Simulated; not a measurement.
## The substitutional impurity Ta_In in In6WO12 (R-3) at charge 0

Wanted: the geometry of Ta_In at charge 0 in In6WO12 (R-3), and the states that it brings. We take a cell of 57 host atoms with 1 In taken out and 1 Ta put in.

Calculated with an electronic-structure code; plane-wave PAW DFT, PBEsol; relaxation and single points of a defect supercell.

### Step 1. The starting structure

The cell holds 57 atoms: 17 In, 1 Ta, 3 W and 36 O. Its edges and angles: a = 9.520 Å, b = 9.520 Å, c = 8.949 Å, α = 90.0°, β = 90.0°, γ = 120.0°. It derives from In6WO12 (space group R-3). Nearest the centre at fractional (0.633, 0.550, 0.689): Ta5 at 0.00 Å, O38 at 2.08 Å, O24 at 2.11 Å, O56 at 2.21 Å, O33 at 2.23 Å, O26 at 2.25 Å, O53 at 2.29 Å, O47 at 2.82 Å.

The host's dielectric constants go in as inputs: (5.58, 5.58, 5.24) for the electrons alone, (50.41, 50.41, 19.21) with the ions, computed on the host (DFPT, PBEsol).

The cell's shortest repeat is 8.9 Å.

### Step 2. Geometry, PBEsol

Each atom starts 0.05 Å or so off its site in a random direction. Forces are taken at one point at (¼, ¼, ¼).

Input file q0.relax/input.yaml:

```yaml
crystal:
  lattice:
    - [9.51987652, 0.0, 0.0]
    - [-4.75993826, 8.2444549, 5.0e-08]
    - [0.0, -5.0e-08, 8.94941617]
  atoms:
    - { symbol: In, position: [0.11707317, 0.41700908, 0.02246467] }
    - { symbol: In, position: [0.45040651, 0.08367575, 0.68913133] }
    - { symbol: In, position: [0.78373984, 0.75034242, 0.355798] }
    - { symbol: In, position: [0.29993591, 0.88292683, 0.02246467] }
    - { symbol: Ta, position: [0.63326924, 0.54959349, 0.68913133] }
    - { symbol: In, position: [0.96660258, 0.21626016, 0.355798] }
    - { symbol: In, position: [0.24965758, 0.03339742, 0.355798] }
    - { symbol: In, position: [0.58299092, 0.70006409, 0.02246467] }
    - { symbol: In, position: [0.91632425, 0.36673076, 0.68913133] }
    - { symbol: In, position: [0.21626016, 0.24965758, 0.644202] }
    - { symbol: In, position: [0.54959349, 0.91632425, 0.31086867] }
    - { symbol: In, position: [0.88292683, 0.58299092, 0.97753533] }
    - { symbol: In, position: [0.03339742, 0.78373984, 0.644202] }
    - { symbol: In, position: [0.36673076, 0.45040651, 0.31086867] }
    - { symbol: In, position: [0.70006409, 0.11707317, 0.97753533] }
    - { symbol: In, position: [0.08367575, 0.63326924, 0.31086867] }
    - { symbol: In, position: [0.41700908, 0.29993591, 0.97753533] }
    - { symbol: In, position: [0.75034242, 0.96660258, 0.644202] }
    - { symbol: W, position: [0.0, 0.0, 0.0] }
    - { symbol: W, position: [0.33333333, 0.66666667, 0.66666667] }
    - { symbol: W, position: [0.66666667, 0.33333333, 0.33333333] }
    - { symbol: O, position: [0.13396173, 0.44788141, 0.27185623] }
    - { symbol: O, position: [0.46729507, 0.11454807, 0.93852289] }
    - { symbol: O, position: [0.8006284, 0.78121474, 0.60518956] }
    - { symbol: O, position: [0.31391967, 0.86603827, 0.27185623] }
    - { symbol: O, position: [0.64725301, 0.53270493, 0.93852289] }
    - { symbol: O, position: [0.98058634, 0.1993716, 0.60518956] }
    - { symbol: O, position: [0.21878526, 0.01941366, 0.60518956] }
    - { symbol: O, position: [0.55211859, 0.68608033, 0.27185623] }
    - { symbol: O, position: [0.88545193, 0.35274699, 0.93852289] }
    - { symbol: O, position: [0.1993716, 0.21878526, 0.39481044] }
    - { symbol: O, position: [0.53270493, 0.88545193, 0.06147711] }
    - { symbol: O, position: [0.86603827, 0.55211859, 0.72814377] }
    - { symbol: O, position: [0.01941366, 0.8006284, 0.39481044] }
    - { symbol: O, position: [0.35274699, 0.46729507, 0.06147711] }
    - { symbol: O, position: [0.68608033, 0.13396173, 0.72814377] }
    - { symbol: O, position: [0.11454807, 0.64725301, 0.06147711] }
    - { symbol: O, position: [0.44788141, 0.31391967, 0.72814377] }
    - { symbol: O, position: [0.78121474, 0.98058634, 0.39481044] }
    - { symbol: O, position: [0.17331527, 0.49026817, 0.7856285] }
    - { symbol: O, position: [0.50664861, 0.15693484, 0.45229517] }
    - { symbol: O, position: [0.83998194, 0.8236015, 0.11896184] }
    - { symbol: O, position: [0.15693484, 0.65028623, 0.54770483] }
    - { symbol: O, position: [0.49026817, 0.3169529, 0.2143715] }
    - { symbol: O, position: [0.8236015, 0.98361957, 0.88103816] }
    - { symbol: O, position: [0.01638043, 0.83998194, 0.88103816] }
    - { symbol: O, position: [0.34971377, 0.50664861, 0.54770483] }
    - { symbol: O, position: [0.6830471, 0.17331527, 0.2143715] }
    - { symbol: O, position: [0.16001806, 0.1763985, 0.88103816] }
    - { symbol: O, position: [0.49335139, 0.84306516, 0.54770483] }
    - { symbol: O, position: [0.82668473, 0.50973183, 0.2143715] }
    - { symbol: O, position: [0.1763985, 0.01638043, 0.11896184] }
    - { symbol: O, position: [0.50973183, 0.6830471, 0.7856285] }
    - { symbol: O, position: [0.84306516, 0.34971377, 0.45229517] }
    - { symbol: O, position: [0.3169529, 0.82668473, 0.7856285] }
    - { symbol: O, position: [0.65028623, 0.49335139, 0.45229517] }
    - { symbol: O, position: [0.98361957, 0.16001806, 0.11896184] }
  host:
    repeats: [1, 1, 1]
    atoms:
      - { symbol: In, position: [0.11707317, 0.41700908, 0.02246467] }
      - { symbol: In, position: [0.45040651, 0.08367575, 0.68913133] }
      # ... 55 more atoms of the perfect host
basis:
  ecutwfc: 420
  xc_grid: 2
hamiltonian:
  xc: pbesol
kpoints:
  mp_grid: { grid: [1, 1, 1], shift: [0.25, 0.25, 0.25] }
scf:
  occupations: { method: fixed }
  max_iter: 60
output:
  forces: true
  charged_corrections:
    epsilon: [5.58, 5.58, 5.24]
    static_epsilon: [50.41, 50.41, 19.21]
    defect_position: [0.633269, 0.549593, 0.689131]
relax:
  f_tol: 0.02
  max_steps: 80
  random_displacement: { amplitude: 0.05, seed: 7564 }
checkpoint:
  write: "../q0.relax.run"
  compress: false
  write_wavefunctions: true
  write_every: 100000
```

Run with:

```
dft run input.yaml --threads 4 --pin off --max-ram 7536MiB --backend cpu --events-out ev --progress --plain --runs-dir out
```

Numbers of over 12 decimals in the logs are rounded to 6 here.

The log of the run:

```text
[... repeated set-up lines and file paths are left out, and long positions are rounded to six places ...]
Engine: dft, aarch64-unknown-linux-gnu
Pseudopotentials: kind: paw
Pseudopotential: In, paw, valence charge 13, recommended cutoff 420 eV (normal), In.paw
Pseudopotential: Ta, paw, valence charge 13, recommended cutoff 420 eV (normal), Ta.paw
Pseudopotential: W, paw, valence charge 14, recommended cutoff 420 eV (normal), W.paw
Pseudopotential: O, paw, valence charge 6, recommended cutoff 420 eV (normal), O.paw
Functional definition: PBEsol
  exchange = pbesol_x
  correlation = pbesol_c
Crystal: 57 atoms, lattice volume = 702.406 Å³
Basis set: ecut = 420 eV, 13709 PW (Γ), exchange–correlation on 128×128×120 points (8 copies of the dense FFT grid, shifted against one another)
Bands: 303, of which v1, the nominal top of the filled ones, is band 246 counted from 1 (245 counted from 0)
Symmetry: 1 space group operations
k-points: 1
Non-local potential: In, projectors of the file, l = 0: 2, l = 1: 2, l = 2: 2, l = 3: 2
Non-local potential: Ta, projectors of the file, l = 0: 3, l = 1: 2, l = 2: 2, l = 3: 1
Non-local potential: W, projectors of the file, l = 0: 3, l = 1: 2, l = 2: 2, l = 3: 1
Non-local potential: O, projectors of the file, l = 0: 2, l = 1: 2, l = 2: 1
PAW form: soft (Blöchl's): semilocal exchange-correlation on the pseudo side does not see the compensation charge
PAW frozen core: In, regenerated for the run's functional, and the local potential with it (the file was generated under x = pbe(κ = 0.804, μ = 0.219515), c = pbe(β = 0.066725))
PAW frozen core: Ta, regenerated for the run's functional, and the local potential with it (the file was generated under x = pbe(κ = 0.804, μ = 0.219515), c = pbe(β = 0.066725))
PAW frozen core: W, regenerated for the run's functional, and the local potential with it (the file was generated under x = pbe(κ = 0.804, μ = 0.219515), c = pbe(β = 0.066725))
PAW frozen core: O, regenerated for the run's functional, and the local potential with it (the file was generated under x = pbe(κ = 0.804, μ = 0.219515), c = pbe(β = 0.066725))
PAW one-centre angular grid: In, 590 points (default); XC on 64 Gauss nodes
PAW one-centre angular grid: Ta, 590 points (default); XC on 64 Gauss nodes
PAW one-centre angular grid: W, 590 points (default); XC on 64 Gauss nodes
PAW one-centre angular grid: O, 110 points (default); XC on 64 Gauss nodes
Initial density: superposition of atomic densities (neutral atoms: chi_scale 0, normalization atom), corrected by the library's trained network
Initial wavefunctions: pseudopotential atomic-orbital guess
Functional: x = pbesol(κ = 0.804, μ = 0.123457), c = pbesol(β = 0.046)
SCF iter   1: F=—  HF=-154705.789959 eV  |F-HF|=—  |Δ(HF+E_count)|=         —  Δρ=2.57e-2  dr2=6.49e0  ethr=1.77e-3  ⟨swp⟩=5.0  Hψ=871  notcnv=0  defer=55
preconditioner: auto → Resta (q_TF=auto, 2.571 Å⁻¹)  ε∞=5.2  [insulator: Δε(μ)=0.150 eV  Ē_g=14.731 eV  n_scr=198 (ndim 8)  ℏωp=30.0 eV  f_vac=0.033  ε∞_Penn≈5.2]
SCF iter   2: F=—  HF=-154705.465827 eV  |F-HF|=—  |Δ(HF+E_count)|=   3.24e-1  Δρ=1.89e-2  dr2=6.90e0  ethr=1.32e-3  ⟨swp⟩=2.0  Hψ=570  notcnv=0  defer=51
SCF iter   3: F=—  HF=-154704.953558 eV  |F-HF|=—  |Δ(HF+E_count)|=   5.12e-1  Δρ=7.62e-3  dr2=7.61e-1  ethr=1.32e-3  ⟨swp⟩=2.0  Hψ=332  notcnv=0  defer=54
SCF iter   4: F=—  HF=-154704.883480 eV  |F-HF|=—  |Δ(HF+E_count)|=   7.01e-2  Δρ=4.27e-3  dr2=2.08e-1  ethr=1.55e-4  ⟨swp⟩=3.0  Hψ=258  notcnv=0  defer=55
SCF iter   5: F=—  HF=-154704.863480 eV  |F-HF|=—  |Δ(HF+E_count)|=   2.00e-2  Δρ=3.78e-3  dr2=1.60e-1  ethr=4.22e-5  ⟨swp⟩=3.0  Hψ=739  notcnv=0  defer=55
SCF iter   6: F=—  HF=-154704.852209 eV  |F-HF|=—  |Δ(HF+E_count)|=   1.13e-2  Δρ=2.18e-3  dr2=3.12e-2  ethr=3.26e-5  ⟨swp⟩=2.0  Hψ=330  notcnv=0  defer=55
SCF iter   7: F=—  HF=-154704.855987 eV  |F-HF|=—  |Δ(HF+E_count)|=   3.78e-3  Δρ=5.06e-3  dr2=1.13e-1  ethr=6.35e-6  ⟨swp⟩=3.0  Hψ=499  notcnv=0  defer=55  recentre
SCF iter   8: F=—  HF=-154704.850748 eV  |F-HF|=—  |Δ(HF+E_count)|=   5.24e-3  Δρ=1.84e-3  dr2=3.51e-2  ethr=6.35e-6  ⟨swp⟩=2.0  Hψ=498  notcnv=0  defer=55
SCF iter   9: F=—  HF=-154704.852852 eV  |F-HF|=—  |Δ(HF+E_count)|=   2.10e-3  Δρ=2.43e-3  dr2=6.67e-2  ethr=6.35e-6  ⟨swp⟩=3.0  Hψ=257  notcnv=0  defer=55
SCF iter  10: F=—  HF=-154704.850878 eV  |F-HF|=—  |Δ(HF+E_count)|=   1.97e-3  Δρ=1.64e-3  dr2=3.10e-2  ethr=6.35e-6  ⟨swp⟩=2.0  Hψ=255  notcnv=0  defer=54
SCF iter  11: F=—  HF=-154704.849919 eV  |F-HF|=—  |Δ(HF+E_count)|=   9.59e-4  Δρ=1.16e-3  dr2=1.45e-2  ethr=6.31e-6  ⟨swp⟩=2.0  Hψ=256  notcnv=0  defer=55
SCF iter  12: F=—  HF=-154704.849745 eV  |F-HF|=—  |Δ(HF+E_count)|=   1.74e-4  Δρ=3.91e-4  dr2=1.45e-3  ethr=2.96e-6  ⟨swp⟩=1.0  Hψ=253  notcnv=0  defer=50
SCF iter  13: F=—  HF=-154704.850427 eV  |F-HF|=—  |Δ(HF+E_count)|=   6.81e-4  Δρ=2.41e-4  dr2=6.32e-4  ethr=2.94e-7  ⟨swp⟩=1.0  Hψ=303  notcnv=0  defer=50
SCF iter  14: F=—  HF=-154704.850422 eV  |F-HF|=—  |Δ(HF+E_count)|=   4.83e-6  Δρ=3.21e-5  dr2=1.08e-5  ethr=1.29e-7  ⟨swp⟩=1.0  Hψ=253  notcnv=0  defer=50
SCF iter  15: F=—  HF=-154704.850425 eV  |F-HF|=—  |Δ(HF+E_count)|=   3.42e-6  Δρ=1.55e-4  dr2=1.39e-4  ethr=2.03e-9  ⟨swp⟩=4.0  Hψ=895  notcnv=0
SCF iter  16: F=—  HF=-154704.850423 eV  |F-HF|=—  |Δ(HF+E_count)|=   1.81e-6  Δρ=8.78e-5  dr2=7.51e-5  ethr=2.19e-9  ⟨swp⟩=2.0  Hψ=496  notcnv=0  defer=50
SCF iter  17: F=-154704.850422 eV  HF=-154704.850422 eV  |F-HF|=5.13e-7  |Δ(HF+E_count)|=   1.18e-6  Δρ=1.10e-5  dr2=8.77e-7  ethr=2.03e-9  ⟨swp⟩=2.0  Hψ=714  notcnv=0
SCF 1 converged in 17 iterations: F = -154704.850422 eV  dr2 = 8.77e-7
  greatest PAW one-centre occupation: 1.000 electrons in one spin orbital (limit 2), on the W atom at site 18 (counted from 0), in its partial waves of l = 0
relax step   1: F+E_penalty+E_count = -154704.85042178 eV  Δ(F+E_penalty+E_count) = +0.000e0 eV  max|allowed force component| = 3.686e0 eV/Å  Δτ_max = 0.0000 Å  (17 SCF iters, dr2 threshold 1.00e-5 eV, accepted)
[... the SCF cycles and remarks between the steps are left out from here to the last step ...]
relax step   2: F+E_penalty+E_count = -154707.23664104 eV  Δ(F+E_penalty+E_count) = -2.386e0 eV  max|allowed force component| = 1.405e0 eV/Å  Δτ_max = 0.1967 Å  (17 SCF iters, dr2 threshold 1.00e-4 eV, accepted)
relax step   3: F+E_penalty+E_count = -154707.72317157 eV  Δ(F+E_penalty+E_count) = -4.865e-1 eV  max|allowed force component| = 6.908e-1 eV/Å  Δτ_max = 0.2000 Å  (12 SCF iters, dr2 threshold 1.00e-4 eV, accepted)
relax step   4: F+E_penalty+E_count = -154707.79100023 eV  Δ(F+E_penalty+E_count) = -6.783e-2 eV  max|allowed force component| = 3.401e-1 eV/Å  Δτ_max = 0.0412 Å  (9 SCF iters, dr2 threshold 6.93e-5 eV, accepted)
relax step   5: F+E_penalty+E_count = -154707.61744383 eV  Δ(F+E_penalty+E_count) = +1.736e-1 eV  max|allowed force component| = 6.819e-1 eV/Å  Δτ_max = 0.2000 Å  (9 SCF iters, dr2 threshold 2.80e-5 eV, rejected (line search))
relax step   6: F+E_penalty+E_count = -154707.85283258 eV  Δ(F+E_penalty+E_count) = -6.183e-2 eV  max|allowed force component| = 1.485e-1 eV/Å  Δτ_max = 0.0667 Å  (14 SCF iters, accepted)
relax step   7: F+E_penalty+E_count = -154707.76269899 eV  Δ(F+E_penalty+E_count) = +9.013e-2 eV  max|allowed force component| = 6.519e-1 eV/Å  Δτ_max = 0.1000 Å  (9 SCF iters, dr2 threshold 4.20e-6 eV, rejected (line search))
relax step   8: F+E_penalty+E_count = -154707.87147049 eV  Δ(F+E_penalty+E_count) = -1.864e-2 eV  max|allowed force component| = 7.067e-2 eV/Å  Δτ_max = 0.0307 Å  (12 SCF iters, accepted)
relax step   9: F+E_penalty+E_count = -154707.87722810 eV  Δ(F+E_penalty+E_count) = -5.758e-3 eV  max|allowed force component| = 1.458e-1 eV/Å  Δτ_max = 0.0500 Å  (9 SCF iters, dr2 threshold 9.52e-7 eV, accepted)
relax step  10: F+E_penalty+E_count = -154707.88105878 eV  Δ(F+E_penalty+E_count) = -3.831e-3 eV  max|allowed force component| = 7.898e-2 eV/Å  Δτ_max = 0.0191 Å  (7 SCF iters, dr2 threshold 4.82e-6 eV, accepted)
relax step  11: F+E_penalty+E_count = -154707.88445005 eV  Δ(F+E_penalty+E_count) = -3.391e-3 eV  max|allowed force component| = 4.977e-2 eV/Å  Δτ_max = 0.0097 Å  (7 SCF iters, dr2 threshold 1.83e-6 eV, accepted)
relax step  12: F+E_penalty+E_count = -154707.88513521 eV  Δ(F+E_penalty+E_count) = -6.852e-4 eV  max|allowed force component| = 1.027e-1 eV/Å  Δτ_max = 0.0402 Å  (8 SCF iters, dr2 threshold 7.27e-7 eV, accepted)
relax step  13: F+E_penalty+E_count = -154707.88788143 eV  Δ(F+E_penalty+E_count) = -2.746e-3 eV  max|allowed force component| = 3.694e-2 eV/Å  Δτ_max = 0.0090 Å  (6 SCF iters, dr2 threshold 4.19e-6 eV, accepted)
relax step  14: F+E_penalty+E_count = -154707.88863861 eV  Δ(F+E_penalty+E_count) = -7.572e-4 eV  max|allowed force component| = 2.792e-2 eV/Å  Δτ_max = 0.0072 Å  (8 SCF iters, accepted)
relax step  15: F+E_penalty+E_count = -154707.88922884 eV  Δ(F+E_penalty+E_count) = -5.902e-4 eV  max|allowed force component| = 8.400e-2 eV/Å  Δτ_max = 0.0113 Å  (9 SCF iters, accepted)
relax step  16: F+E_penalty+E_count = -154707.89011930 eV  Δ(F+E_penalty+E_count) = -8.905e-4 eV  max|allowed force component| = 3.815e-2 eV/Å  Δτ_max = 0.0148 Å  (6 SCF iters, dr2 threshold 4.03e-6 eV, accepted)
relax step  17: F+E_penalty+E_count = -154707.89055654 eV  Δ(F+E_penalty+E_count) = -4.372e-4 eV  max|allowed force component| = 2.085e-2 eV/Å  Δτ_max = 0.0096 Å  (8 SCF iters, accepted)
SCF iter   1: F=—  HF=-154707.891916 eV  |F-HF|=—  |Δ(HF+E_count)|=         —  Δρ=9.61e-4  dr2=8.20e-3  ethr=1.73e-5  ⟨swp⟩=4.0  Hψ=638  notcnv=0  defer=55
SCF iter   2: F=—  HF=-154707.890385 eV  |F-HF|=—  |Δ(HF+E_count)|=   1.53e-3  Δρ=4.49e-4  dr2=1.09e-3  ethr=1.67e-6  ⟨swp⟩=2.0  Hψ=453  notcnv=0  defer=55
SCF iter   3: F=—  HF=-154707.890208 eV  |F-HF|=—  |Δ(HF+E_count)|=   1.78e-4  Δρ=2.14e-4  dr2=3.59e-4  ethr=2.22e-7  ⟨swp⟩=2.0  Hψ=460  notcnv=0  defer=48
SCF iter   4: F=—  HF=-154707.890165 eV  |F-HF|=—  |Δ(HF+E_count)|=   4.29e-5  Δρ=7.82e-5  dr2=6.39e-5  ethr=7.29e-8  ⟨swp⟩=3.0  Hψ=364  notcnv=0  defer=48
SCF iter   5: F=—  HF=-154707.891063 eV  |F-HF|=—  |Δ(HF+E_count)|=   8.98e-4  Δρ=5.32e-5  dr2=4.00e-5  ethr=1.30e-8  ⟨swp⟩=2.0  Hψ=491  notcnv=0  defer=48
SCF iter   6: F=—  HF=-154707.891060 eV  |F-HF|=—  |Δ(HF+E_count)|=   3.08e-6  Δρ=1.69e-5  dr2=2.20e-6  ethr=8.14e-9  ⟨swp⟩=2.0  Hψ=351  notcnv=0  defer=48
SCF iter   7: F=—  HF=-154707.891060 eV  |F-HF|=—  |Δ(HF+E_count)|=   2.99e-8  Δρ=6.88e-6  dr2=4.03e-7  ethr=4.47e-10  ⟨swp⟩=2.0  Hψ=467  notcnv=0  defer=48
SCF iter   8: F=-154707.891060 eV  HF=-154707.891060 eV  |F-HF|=9.43e-9  |Δ(HF+E_count)|=   6.93e-8  Δρ=3.21e-6  dr2=8.76e-8  ethr=2.03e-11  ⟨swp⟩=4.0  Hψ=1018  notcnv=0
SCF 18 converged in 8 iterations: F = -154707.891060 eV  dr2 = 8.76e-8
relax step  18: F+E_penalty+E_count = -154707.89106014 eV  Δ(F+E_penalty+E_count) = -5.036e-4 eV  max|allowed force component| = 1.994e-2 eV/Å  Δτ_max = 0.0182 Å  (8 SCF iters, accepted)
NSCF: frozen V_eff on 1 k-points
the band table was solved once a step of the walk had ended and its energy, with any forces and stress, was formed, with the checks that follow a solve (1243 applications of the Hamiltonian). They found nothing against the state; [...]
SCF converged after 8 iterations
Free energy (F): -154707.891060 eV
Harris-Foulkes:  -154707.891060 eV  (|F-HF|=9.43e-9)
Internal energy: -154707.891060 eV  (E = F + TS)
E sigma→0 (E₀):  -154707.891060 eV
Fermi energy:    11.929579 eV
--- Per-component energies (eV) ---
  E_band       = -757.380534
  E_kinetic    = 12164.973237
  E_local      = -32105.789454  (includes V_loc(G=0)·N_el)
  E_nonlocal   = 8087.449056
  E_hartree    = 12053.646784
  E_xc         = -7230.356134
  E_vxc        = -5945.345943  (∫ρ·V_xc dr)
  E_paw        = -108584.564069  (= ΣΔE_a)
  E_vpaw       = -7066.051613  (= ΣTr[D̂ρ^β])
  E_aug_tail   = 0.087378  (compensation charges beyond the density's cutoff)
  E_ewald      = -39099.497589
  E_core_change = 6.159730  (= ΣΔE_core)
  E_smearing   = -0.000000  (= −TS)
  E_closure    = 0.000000  (closes the sum)
  Σ components = -154707.891060   (vs F -154707.891060, Δ=0.00e0)
--- Forces (eV/Å), atoms counted from 1 ---
  atom   1  In     0.00368525     0.00060552     0.00387378
  atom   2  In     0.00342591     0.00529442     0.00284888
  [... 2 atoms left out ...]
  atom   5  Ta     0.00527014     0.01694761     0.00146408
  [... 7 atoms left out ...]
  atom  13  In    -0.01203078    -0.00094960    -0.00272733
  [... 3 atoms left out ...]
  atom  17  In     0.00220546    -0.00241847     0.00847158
  [... 6 atoms left out ...]
  atom  24  O      0.00279197    -0.00708218     0.00420019
  [... 1 atom left out ...]
  atom  26  O     -0.00184476     0.00288190     0.00360683
  [... 6 atoms left out ...]
  atom  33  O     -0.01007258    -0.00080953     0.00032696
  [... 4 atoms left out ...]
  atom  38  O      0.00581302    -0.00725597    -0.00333346
  [... 8 atoms left out ...]
  atom  47  O      0.00187107     0.00589710     0.00999925
  [... 5 atoms left out ...]
  atom  53  O     -0.00497742     0.00077339    -0.00787728
  [... 2 atoms left out ...]
  atom  56  O      0.00086956    -0.00135168    -0.00122505
  [... 1 atom left out ...]
  max |Σ_I F_I| component: 4.44e-5 eV/Å
--- Band table (eV) ---
  k-point 0: bands = ["-65.0090", "-64.8798", "-64.5937", "-58.2217", [... 295 left out ...] "18.6200", "18.7236", "18.8368", "18.9335"]
--- Relaxed structure (18 steps of the walk, 16 accepted, 0 SCFs on fresh bases) ---
  F+E_penalty+E_count = -154707.89106014 eV   max|allowed force component| = 1.994e-2 eV/Å
  atoms:
    - { symbol: In, position: [0.117980, 0.420712, 0.020528] }
    - { symbol: In, position: [0.449674, 0.080989, 0.689412] }
    [... 2 atoms left out ...]
    - { symbol: Ta, position: [0.620428, 0.545613, 0.689554] }
    [... 7 atoms left out ...]
    - { symbol: In, position: [0.041619, 0.780728, 0.649784] }
    [... 3 atoms left out ...]
    - { symbol: In, position: [0.410590, 0.293365, 0.985043] }
    [... 6 atoms left out ...]
    - { symbol: O, position: [0.775063, 0.763967, 0.599621] }
    [... 1 atom left out ...]
    - { symbol: O, position: [0.639555, 0.528764, 0.930123] }
    [... 6 atoms left out ...]
    - { symbol: O, position: [0.816746, 0.529515, 0.725648] }
    [... 4 atoms left out ...]
    - { symbol: O, position: [0.455651, 0.319094, 0.726168] }
    [... 8 atoms left out ...]
    - { symbol: O, position: [0.389578, 0.506681, 0.560447] }
    [... 5 atoms left out ...]
    - { symbol: O, position: [0.525730, 0.672113, 0.786146] }
    [... 2 atoms left out ...]
    - { symbol: O, position: [0.642610, 0.474585, 0.476773] }
    [... 1 atom left out ...]
```

Wall time 3.7 min (4 threads of Arm Neoverse V1, shared host); peak memory 1.6 GiB; 14 min of CPU time.

Relaxation path:

| step | energy less that of the first step (eV) | largest force component (eV/Å) |
| --- | --- | --- |
| 1 | 0.0000 | 3.6861 |
| 2 | -2.3862 | 1.4050 |
| 3 | -2.8728 | 0.6908 |
| 4 | -2.9406 | 0.3401 |
| 5 | -2.7670 | 0.6819 |
| 6 | -3.0024 | 0.1485 |
| 7 | -2.9123 | 0.6519 |
| 8 | -3.0210 | 0.0707 |
| 9 | -3.0268 | 0.1458 |
| 10 | -3.0306 | 0.0790 |
| 11 | -3.0340 | 0.0498 |
| 12 | -3.0347 | 0.1027 |
| 13 | -3.0375 | 0.0369 |
| 14 | -3.0382 | 0.0279 |
| 15 | -3.0388 | 0.0840 |
| 16 | -3.0397 | 0.0382 |
| 17 | -3.0401 | 0.0208 |
| 18 | -3.0406 | 0.0199 |

Relaxation steps 5, 7 were tried and not accepted.

The atoms that moved most (Å, from the sites as typed, ahead of the random displacement, the mean shift of all atoms taken out):

| atom | dx | dy | dz | length |
| --- | --- | --- | --- | --- |
| O33 | -0.360 | -0.185 | -0.024 | 0.405 |
| O47 | 0.381 | 0.002 | 0.113 | 0.398 |
| O56 | 0.018 | -0.153 | 0.218 | 0.267 |
| O53 | 0.206 | -0.089 | 0.003 | 0.225 |
| O24 | -0.159 | -0.141 | -0.051 | 0.219 |
| O46 | -0.170 | -0.104 | 0.047 | 0.205 |
| O43 | 0.157 | -0.116 | -0.048 | 0.201 |
| O41 | 0.125 | -0.115 | -0.039 | 0.174 |

The largest force component ends at 0.0199 eV/Å, within the tolerance of 0.02 eV/Å. The energy fell by 3.04 eV, counted from the randomly displaced start.

Neighbours of Ta5 at the end:

| atom | distance (Å) |
| --- | --- |
| O38 | 1.958 |
| O33 | 1.977 |
| O24 | 2.019 |
| O53 | 2.024 |
| O56 | 2.067 |
| O26 | 2.173 |
| O47 | 2.343 |
| W20 | 3.414 |
| In17 | 3.457 |
| In8 | 3.462 |
| In12 | 3.468 |

(Continued in part 2 of 2.)

[Logs are printed without paths, hosts, clocks, repeated set-up lines and the standing remarks that a program may print on its own settings, such as how far it seeks lower states.]

[Hosts, paths, dates, database ids (printed as entryN), source tags and the programs' standing remarks are cut or masked in the printed files.]

[A defect's name tells the site on which it was built; relaxed atoms can leave that site.]

[For some hosts the program warned that the k-mesh of the response run may be too coarse for force constants and the static dielectric constant; such warnings are not shown here.]
